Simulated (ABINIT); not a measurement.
# Gallium (Cmce): zone-centre phonons, part 3 of 3

Aim: the zone-centre modes of Gallium (Cmce).

ABINIT 10.8.3; DFT LDA, scalar-relativistic, plane waves, HGH norm-conserving pseudopotentials.

So far. Step 5 (Zone-centre response): The acoustic modes at Γ come out as far as 0.3 cm⁻¹ from zero, where they should vanish, a small numerical error. Step 6 (Modes with the sum rule): The rule moves no optical mode by more than 0.1 cm⁻¹. The relaxed cell has a, b, c = 4.337, 7.343, 4.360 Å (conventional setting).

### Step 7. Sum rules set otherwise (asr 0)

Without the rule the raw error of the acoustic modes shows.

The input, anaddb.abi:

```
ddb_filepath "gamma_DDB"
output_file "anaddb.abo"
outdata_prefix "anaddb"
asr 0
chneut 0
enunit 2
eivec 1
nph1l 1
qph1l 0.0 0.0 0.0 1.0
```

The input, mrgddb.in:

```
gamma_DDB
merged
2
dfpt_gammao_DDB
gso_DDB
```

Run with:

```sh
> mrgddb < mrgddb.in > mrgddb.log
> OMP_NUM_THREADS=1 anaddb anaddb.abi > anaddb.log
```

anaddb.abo, the main output file:

```text
[banners, grids, parts of the stress and lines that vanish by symmetry left out]
-outvars_anaddb: echo values of input variables ----------------------

 Miscellaneous information :
      enunit         2
       eivec         1
      chneut         0
 First list of wavevector (reduced coord.) :
       nph1l         1
       qph1l
                     0.00000000E+00  0.00000000E+00  0.00000000E+00    1.000E+00

================================================================================

 read the DDB information and perform some checks

  ==== Info on the Cryst% object ====
 Real(R)+Recip(G) space primitive vectors, cartesian coordinates (Bohr,Bohr^-1):
 R(1)=  4.0982534 -6.9381919  0.0000000  G(1)=  0.1220032 -0.0720649  0.0000000
 R(2)=  4.0982534  6.9381919  0.0000000  G(2)=  0.1220032  0.0720649  0.0000000
 R(3)=  0.0000000  0.0000000  8.2384414  G(3)=  0.0000000  0.0000000  0.1213822
 Unit cell volume ucvol=  4.6851140E+02 bohr^3
 Angles (23,13,12)=  9.00000000E+01  9.00000000E+01  1.18860979E+02 degrees
 Time-reversal symmetry is present
 Reduced atomic positions [iatom, xred, symbol]:
    1)    0.8446426  0.1553574  0.0837144  Ga
    2)    0.6553574  0.3446426  0.5837144  Ga
    3)    0.1553574  0.8446426  0.9162856  Ga
    4)    0.3446426  0.6553574  0.4162856  Ga

 DDB file with 3 blocks has been read.

================================================================================

 Treat the first list of vectors

  Phonon wavevector (reduced coordinates) :  0.00000  0.00000  0.00000
 Phonon energies in Hartree :
  -1.315953E-06  1.436769E-06  1.523515E-06  2.100519E-04  4.670363E-04
   4.692452E-04  4.993003E-04  7.002004E-04  8.546459E-04  8.673181E-04
   1.012756E-03  1.119710E-03
 Phonon energies in meV     :
- -3.580891E-02  3.909648E-02  4.145696E-02  5.715802E+00  1.270871E+01
-  1.276881E+01  1.358665E+01  1.905342E+01  2.325610E+01  2.360093E+01
-  2.755850E+01  3.046886E+01
 Phonon frequencies in cm-1    :
- -2.888183E-01  3.153344E-01  3.343729E-01  4.610106E+01  1.025026E+02
-  1.029874E+02  1.095838E+02  1.536762E+02  1.875731E+02  1.903543E+02
-  2.222743E+02  2.457479E+02
 Phonon frequencies in Thz     :
- -8.658556E-03  9.453487E-03  1.002425E-02  1.382075E+00  3.072951E+00
-  3.087485E+00  3.285238E+00  4.607097E+00  5.623300E+00  5.706679E+00
-  6.663615E+00  7.367337E+00
 Phonon energies in Kelvin  :
- -4.155451E-01  4.536958E-01  4.810881E-01  6.632913E+01  1.474784E+02
-  1.481759E+02  1.576666E+02  2.211058E+02  2.698758E+02  2.738774E+02
-  3.198031E+02  3.535764E+02

 Eigendisplacements
 (will be given, for each mode : in cartesian coordinates
   for each atom the real part of the displacement vector,
   then the imaginary part of the displacement vector - absolute values smaller than 1.0d-7 are set to zero)
  Mode number    1   Energy   -1.315953E-06
 Attention : low frequency mode.
   (Could be unstable or acoustic mode)
;  1  0.00000000E+00  0.00000000E+00 -1.40249693E-03
;     0.00000000E+00  0.00000000E+00  0.00000000E+00
;  2  0.00000000E+00  0.00000000E+00 -1.40249693E-03
;     0.00000000E+00  0.00000000E+00  0.00000000E+00
;  3  0.00000000E+00  0.00000000E+00 -1.40249693E-03
;     0.00000000E+00  0.00000000E+00  0.00000000E+00
;  4  0.00000000E+00  0.00000000E+00 -1.40249693E-03
;     0.00000000E+00  0.00000000E+00  0.00000000E+00
  Mode number    2   Energy    1.436769E-06
 Attention : low frequency mode.
   (Could be unstable or acoustic mode)
-  1  0.00000000E+00  1.40249693E-03  0.00000000E+00
-     0.00000000E+00  0.00000000E+00  0.00000000E+00
-  2  0.00000000E+00  1.40249693E-03  0.00000000E+00
-     0.00000000E+00  0.00000000E+00  0.00000000E+00
-  3  0.00000000E+00  1.40249693E-03  0.00000000E+00
-     0.00000000E+00  0.00000000E+00  0.00000000E+00
-  4  0.00000000E+00  1.40249693E-03  0.00000000E+00
-     0.00000000E+00  0.00000000E+00  0.00000000E+00
  Mode number    3   Energy    1.523515E-06
 Attention : low frequency mode.
   (Could be unstable or acoustic mode)
-  1  1.40249693E-03  0.00000000E+00  0.00000000E+00
-     0.00000000E+00  0.00000000E+00  0.00000000E+00
-  2  1.40249693E-03  0.00000000E+00  0.00000000E+00
-     0.00000000E+00  0.00000000E+00  0.00000000E+00
-  3  1.40249693E-03  0.00000000E+00  0.00000000E+00
-     0.00000000E+00  0.00000000E+00  0.00000000E+00
-  4  1.40249693E-03  0.00000000E+00  0.00000000E+00
-     0.00000000E+00  0.00000000E+00  0.00000000E+00
  Mode number    4   Energy    2.100519E-04
;  1  1.40249693E-03  0.00000000E+00  0.00000000E+00
;     0.00000000E+00  0.00000000E+00  0.00000000E+00
;  2 -1.40249693E-03  0.00000000E+00  0.00000000E+00
;     0.00000000E+00  0.00000000E+00  0.00000000E+00
;  3 -1.40249693E-03  0.00000000E+00  0.00000000E+00
;     0.00000000E+00  0.00000000E+00  0.00000000E+00
;  4  1.40249693E-03  0.00000000E+00  0.00000000E+00
;     0.00000000E+00  0.00000000E+00  0.00000000E+00
  Mode number    5   Energy    4.670363E-04
;  1  0.00000000E+00  2.43336783E-04 -1.38122585E-03
;     0.00000000E+00  0.00000000E+00  0.00000000E+00
;  2  0.00000000E+00 -2.43336783E-04 -1.38122585E-03
;     0.00000000E+00  0.00000000E+00  0.00000000E+00
;  3  0.00000000E+00 -2.43336783E-04  1.38122585E-03
;     0.00000000E+00  0.00000000E+00  0.00000000E+00
;  4  0.00000000E+00  2.43336783E-04  1.38122585E-03
;     0.00000000E+00  0.00000000E+00  0.00000000E+00
  Mode number    6   Energy    4.692452E-04
;  1  0.00000000E+00  1.40249693E-03  0.00000000E+00
;     0.00000000E+00  0.00000000E+00  0.00000000E+00
;  2  0.00000000E+00 -1.40249693E-03  0.00000000E+00
;     0.00000000E+00  0.00000000E+00  0.00000000E+00
[...]
Mode number    7   Energy    4.993003E-04
[...]
Mode number    8   Energy    7.002004E-04
[...]
Mode number    9   Energy    8.546459E-04
[...]
Mode number   10   Energy    8.673181E-04
[...]
Mode number   11   Energy    1.012756E-03
[...]
;  2  0.00000000E+00  1.24631799E-03 -6.43186692E-04
;     0.00000000E+00  0.00000000E+00  0.00000000E+00
;  3  0.00000000E+00 -1.24631799E-03 -6.43186692E-04
;     0.00000000E+00  0.00000000E+00  0.00000000E+00
;  4  0.00000000E+00 -1.24631799E-03  6.43186692E-04
;     0.00000000E+00  0.00000000E+00  0.00000000E+00
  Mode number   12   Energy    1.119710E-03
;  1  0.00000000E+00  1.38122585E-03  2.43336783E-04
;     0.00000000E+00  0.00000000E+00  0.00000000E+00
;  2  0.00000000E+00 -1.38122585E-03  2.43336783E-04
;     0.00000000E+00  0.00000000E+00  0.00000000E+00
;  3  0.00000000E+00 -1.38122585E-03 -2.43336783E-04
;     0.00000000E+00  0.00000000E+00  0.00000000E+00
;  4  0.00000000E+00  1.38122585E-03 -2.43336783E-04
;     0.00000000E+00  0.00000000E+00  0.00000000E+00

 Analysis of degeneracies and characters (maximum tolerance=1.00E-06 a.u.)
 For each vibration mode, or group of modes if degenerate,
 the characters are given for each symmetry operation (see the list in the log file).
 Symmetry characters of vibration mode #   1
  1.0 -1.0 -1.0  1.0  1.0 -1.0 -1.0  1.0
 Symmetry characters of vibration mode #   2
        degenerate with vibration mode #   3
  2.0 -2.0 -0.0  0.0 -2.0  2.0  0.0 -0.0
 Symmetry characters of vibration mode #   4
  1.0  1.0 -1.0 -1.0  1.0  1.0 -1.0 -1.0
 Symmetry characters of vibration mode #   5
  1.0  1.0  1.0  1.0  1.0  1.0  1.0  1.0
 Symmetry characters of vibration mode #   6
  1.0 -1.0 -1.0  1.0  1.0 -1.0 -1.0  1.0
 Symmetry characters of vibration mode #   7
  1.0 -1.0  1.0 -1.0  1.0 -1.0  1.0 -1.0
 Symmetry characters of vibration mode #   8
  1.0  1.0 -1.0 -1.0 -1.0 -1.0  1.0  1.0
 Symmetry characters of vibration mode #   9
  1.0 -1.0  1.0 -1.0 -1.0  1.0 -1.0  1.0
 Symmetry characters of vibration mode #  10
  1.0  1.0  1.0  1.0 -1.0 -1.0 -1.0 -1.0
 Symmetry characters of vibration mode #  11
  1.0  1.0 -1.0 -1.0 -1.0 -1.0  1.0  1.0
 Symmetry characters of vibration mode #  12
  1.0  1.0  1.0  1.0  1.0  1.0  1.0  1.0
-
```

Elapsed: 0.5 s, on 1 thread of Arm Neoverse V1, shared host.

Zone-centre frequencies as printed; negative means imaginary. Modes:

```tsv
mode	frequency (cm⁻¹)
1	-0.29
2	0.32
3	0.33
4	46.1
5	102.5
6	103
7	109.6
8	153.7
9	187.6
10	190.3
11	222.3
12	245.8
```

### Step 8. Results

```yaml
space_group_after_relaxation: Cmce
volume_per_atom: 17.4 Å³
highest_optical_zone_centre_mode_no_lo_to_term: 245.8 cm⁻¹
lowest_optical_zone_centre_mode: 46.1 cm⁻¹
imaginary_optical_modes_at_the_zone_centre_no_q_mesh_in_this_session: none
```

What this shows: At the LDA level the optical modes of Gallium (Cmce) at the zone centre run from 46 to 246 cm⁻¹. These are harmonic frequencies at zero temperature: anharmonic shifts and linewidths and thermal expansion are left out. The HGH files keep few electrons and have no core correction, which is cheap but rough for Ga. In a metal the frequencies hang on the k mesh and the smearing, most of all near Kohn anomalies. The relaxed cell is 11 % smaller in volume than the measured one, and all results belong to that cell.

[Host names and launcher messages were left out of these logs when they were recorded.]

[Logs are printed without paths, hosts, clocks, repeated set-up lines and the standing remarks that a program may print on its own settings, such as how far it seeks lower states.]

[Hosts, paths, dates, database ids (printed as entryN), source tags and the programs' standing remarks are cut or masked in the printed files.]
